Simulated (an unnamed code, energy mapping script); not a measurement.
# EuFe2P2: J from the energies of magnetic orders, part 2 of 2

Wanted: the magnetic order of EuFe2P2, its couplings and an estimate of its ordering temperature, by PBE+U (9 eV).

PBE with U = 9 eV on Eu f, ortho-atomic projectors; plane waves, U on orthogonalised atomic orbitals unless named otherwise, collinear spin, no spin–orbit coupling.

So far. Step 8 (Compensated +− start in cell C (10 atoms)): The run ends antiferromagnetic, 3.52 meV a magnetic atom above the parallel order of its cell (energies taken at zero occupation width, not the printed F). Step 9 (Order 7: parallel, cell D of 15 atoms): The run ends ferromagnetic. For each magnetic atom its energy differs from the parallel run of the first cell by 1.07 meV, an error that one common reference would have brought in.

### Step 10. Order 8: uncompensated ++−, cell D of 15 atoms

This order reverses 2.67 of the 4 neighbours at 3.78 Å, 1.33 of the 4 neighbours at 5.34 Å and 2.67 of the 8 neighbours at 6.03 Å, counted for an average magnetic atom.

input.yaml reads:

```yaml
crystal:
  lattice:
    - [3.775972326, -3.775972326, 0.0]
    - [1.887986163, -1.887986163, -5.401146499]
    - [7.551944652, 3.775972326, 0.0]
  atoms:
    - { symbol: Eu, position: [0.0, 0.0, 0.0], spin: 7.0 }
    - { symbol: Eu, position: [0.333333333, 0.0, 0.333333333], spin: 7.0 }
    - { symbol: Eu, position: [0.666666667, 0.0, 0.666666667], spin: -7.0 }
    - { symbol: Fe, position: [0.916666667, 0.5, 0.166666667] }
    - { symbol: Fe, position: [0.25, 0.5, 0.5] }
    - { symbol: Fe, position: [0.583333333, 0.5, 0.833333333] }
    - { symbol: Fe, position: [0.416666667, 0.5, 0.166666667] }
    - { symbol: Fe, position: [0.75, 0.5, 0.5] }
    - { symbol: Fe, position: [0.083333333, 0.5, 0.833333333] }
    - { symbol: P, position: [0.65069117, 0.69861766, 0.0] }
    - { symbol: P, position: [0.984024503, 0.69861766, 0.333333333] }
    - { symbol: P, position: [0.317357837, 0.69861766, 0.666666667] }
    - { symbol: P, position: [0.34930883, 0.30138234, 0.0] }
    - { symbol: P, position: [0.682642163, 0.30138234, 0.333333333] }
    - { symbol: P, position: [0.015975497, 0.30138234, 0.666666667] }
magnetization:
  spin_polarized: true
kpoints:
  mp_grid: { grid: [7, 7, 7] }
hamiltonian:
  xc: pbe
  hubbard:
    sites:
      - { species: Eu, l: f, u_eff: 9.0 }
      - { site: 0, l: f, u_eff: 9.0, starting_ns: [{ spin: up, occupation_matrix: eu1_major }, { spin: down, occupation_matrix: eu1_minor }] }
      - { site: 1, l: f, u_eff: 9.0, starting_ns: [{ spin: up, occupation_matrix: eu1_major }, { spin: down, occupation_matrix: eu1_minor }] }
      - { site: 2, l: f, u_eff: 9.0, starting_ns: [{ spin: up, occupation_matrix: eu1_minor }, { spin: down, occupation_matrix: eu1_major }] }
    projectors: ortho-atomic
    occupation_matrices:
      eu1_major:
        matrix:
          - [0.995, 0.0, 0.0, 0.0, 0.0, 0.0, 0.0]
          - [0.0, 0.993, 0.0, 0.0, 0.0, -0.001, 0.0]
          - [0.0, 0.0, 0.993, 0.0, 0.0, 0.0, 0.001]
          - [0.0, 0.0, 0.0, 0.992, 0.0, 0.0, 0.0]
          - [0.0, 0.0, 0.0, 0.0, 0.987, 0.0, 0.0]
          - [0.0, -0.001, 0.0, 0.0, 0.0, 0.993, 0.0]
          - [0.0, 0.0, 0.001, 0.0, 0.0, 0.0, 0.993]
      eu1_minor:
        matrix:
          - [0.002, 0.0, 0.0, 0.0, 0.0, 0.0, 0.0]
          - [0.0, 0.002, 0.0, 0.0, 0.0, 0.0, 0.0]
          - [0.0, 0.0, 0.002, 0.0, 0.0, 0.0, 0.0]
          - [0.0, 0.0, 0.0, 0.001, 0.0, 0.0, 0.0]
          - [0.0, 0.0, 0.0, 0.0, 0.003, 0.0, 0.0]
          - [0.0, 0.0, 0.0, 0.0, 0.0, 0.001, 0.0]
          - [0.0, 0.0, 0.0, 0.0, 0.0, 0.0, 0.001]
scf:
  occupations: { method: fermi_dirac, width: 0.1 }
output:
  eigenvalues: true
```

Launch:

```
> dft run input.yaml --threads 4 --pin off --max-ram 8192MiB --backend cpu --events-out ev --progress --plain --runs-dir out
```

It took 1.9 min on 4 threads of Arm Neoverse V2, shared host; peak memory 3.1 GiB; 7.5 min of CPU time.

The run ends ferrimagnetic, 6.49 meV a magnetic atom above the parallel order of its cell (energies taken at zero occupation width, not the printed F).

### Step 11. The fit

Each energy difference is a sum of couplings weighted by the pairs that the order reverses. A few near shells are fitted to the differences by least squares. Energies are those extrapolated to zero occupation width, not the free energies F.

Energies from the parallel order of the same cell:

```csv
order,atoms,energy (meV a magnetic atom),moments (μB),moments kept as typed,"opposed neighbours at 3.78, 5.34, 6.03 Å"
parallel in cell A,10,0.00,6.92,yes,"0, 0, 0"
compensated +− in cell A,10,7.16,6.91,yes,"2, 4, 4"
parallel in cell B,10,0.00,6.92,yes,"0, 0, 0"
compensated +− in cell B,10,8.52,6.91,yes,"4, 0, 4"
parallel in cell C,10,0.00,6.92,yes,"0, 0, 0"
compensated +− in cell C,10,3.52,6.91,yes,"0, 0, 8"
parallel in cell D,15,0.00,6.92,yes,"0, 0, 0"
uncompensated ++− in cell D,15,6.49,6.90 to 6.91,yes,"2.67, 1.33, 2.67"
```

Fitted to E = −Σ J e·e over ordered pairs of unit vectors (J > 0 favours parallel moments):

```csv
pair,distance (Å),neighbours,J (meV)
Eu–Eu,3.78,4,0.852
Eu–Eu,5.34,4,0.254
Eu–Eu,6.03,8,0.219
```

Adding the shell at 7.55 Å gives 0.84, 0.25, 0.22 and 0.025 meV and a mean-field temperature of 48.4 K, an exact solve that tests nothing.

Limits of this fit: the parallel runs differ by 3.7 meV between cells, so mesh or basis is not converged.

In mean field these couplings order at 47.8 K, at q = 0 (the pattern repeats with the chemical cell).

### Step 12. Finite temperature

Mean field ignores fluctuations and overstates the ordering temperature, so the model is also sampled. The heat capacity peaks where order sets in.

Classical unit spins with these couplings on 10×10×10 copies of a cell that holds the lowest order (1000 spins), heat-bath sweeps, cooled from random directions, 964 sweeps to settle and 2893 measured at each temperature, averaged over 4 runs.

```csv
T (K),order along the lowest pattern,net moment,heat capacity (k_B a spin)
5.73,0.95,0.95,1.02
9.81,0.91,0.91,1.09
15.9,0.84,0.84,1.18
20.0,0.79,0.79,1.29
24.1,0.73,0.73,1.36
30.2,0.61,0.61,1.75
34.2,0.49,0.49,2.05
36.3,0.39,0.39,2.37
38.3,0.26,0.26,2.06
42.4,0.12,0.12,0.73
48.5,0.08,0.08,0.37
52.6,0.07,0.07,0.27
```

The smoothed heat capacity peaks at 35.8 K.

### Step 13. Comparison

The first set of orders, under PBE+U (1.5 eV), took 30 min of CPU time summed over its finished orders (seed run apart), these 29 min.

```csv
quantity,this set,first set
"J at 3.78 Å, meV",0.852,1.63
"J at 5.34 Å, meV",0.254,0.848
"J at 6.03 Å, meV",0.219,0.613
"ordering temperature, mean field, K",47.8,115
"heat-capacity peak, Monte Carlo, K",35.8,88.1
```

The coupling that led in the first set goes from 1.63 to 0.852 meV.

### Step 14. What came out

```
lowest order tried                    : parallel
largest fitted value, Eu–Eu at 3.78 Å : 0.852 meV
ordering temperature, mean field      : 47.8 K
heat-capacity peak, Monte Carlo       : 35.8 K
```

What this shows: Of the orders tried, EuFe2P2 prefers parallel moments under PBE+U (9 eV), and the heat capacity of the fitted model peaks near 36 K (Monte Carlo, classical spins). The coupling at 3.78 Å is 0.52 times that of the first set, at 0.96 times the CPU time. The largest fitted coupling is the Eu–Eu pair at 3.78 Å, ferromagnetic at 0.85 meV. The orders also reverse pairs at 7.55 Å, which are not fitted, so the fitted values hold their part too. With 4 differences for 3 couplings the fit misses by 0.099 meV at most, a small part of the spread. In the fitted orders moments change by up to 0.25 % against the parallel run of the same cell, so their size stays put. Every order is gapless on its mesh at this level. In a metal exchange reaches farther, and a short model of fixed moments is less apt. The fit is in doubt: the parallel runs differ by 3.7 meV between cells, so mesh or basis is not converged. The couplings are then rough, the small ones most of all. Monte Carlo puts the peak at 0.75 of the mean-field temperature, since mean field leaves out fluctuations. In tests on simple cubic and body-centred models such peaks lay 5 to 6 % under the bulk value. The parallel order holds 7 μB a magnetic atom, spin 3.5; the common factor (S+1)/S would raise the classical 35.8 K to 46.0 K, a correction that often overshoots. The classical value and the one scaled by (S+1)/S differ by a factor of 1.3, so closeness of either to the measured temperature is partly a matter of convention.

Computed beside measured:

```
                             quantity  measured  PBE+U (9 eV), Monte Carlo  PBE+U (9 eV), Monte Carlo × (S+1)/S
ordering temperature (spin model) (K)        29             35.8 (+23.4 %)                       46.0 (+58.7 %)
```

Measured values from arxiv:1005.0516 (2010).

Verdict: The ordering temperature is off by +23.4 % at PBE+U (9 eV), Monte Carlo: a clear miss. No cell relaxation is part of this session. Limits of convergence are named above.

[Logs and program files are shortened in this print: banners, set-up blocks, solver, clock and traceback lines can be left out without a mark of their own.]

[Logs are printed without paths, hosts, clocks, repeated set-up lines and the standing remarks that a program may print on its own settings, such as how far it seeks lower states.]

[Hosts, paths, dates, database ids (printed as entryN), source tags and the programs' standing remarks are cut or masked in the printed files.]

[Where a cell is said to come from a database of computed structures, the database is the Materials Project.]
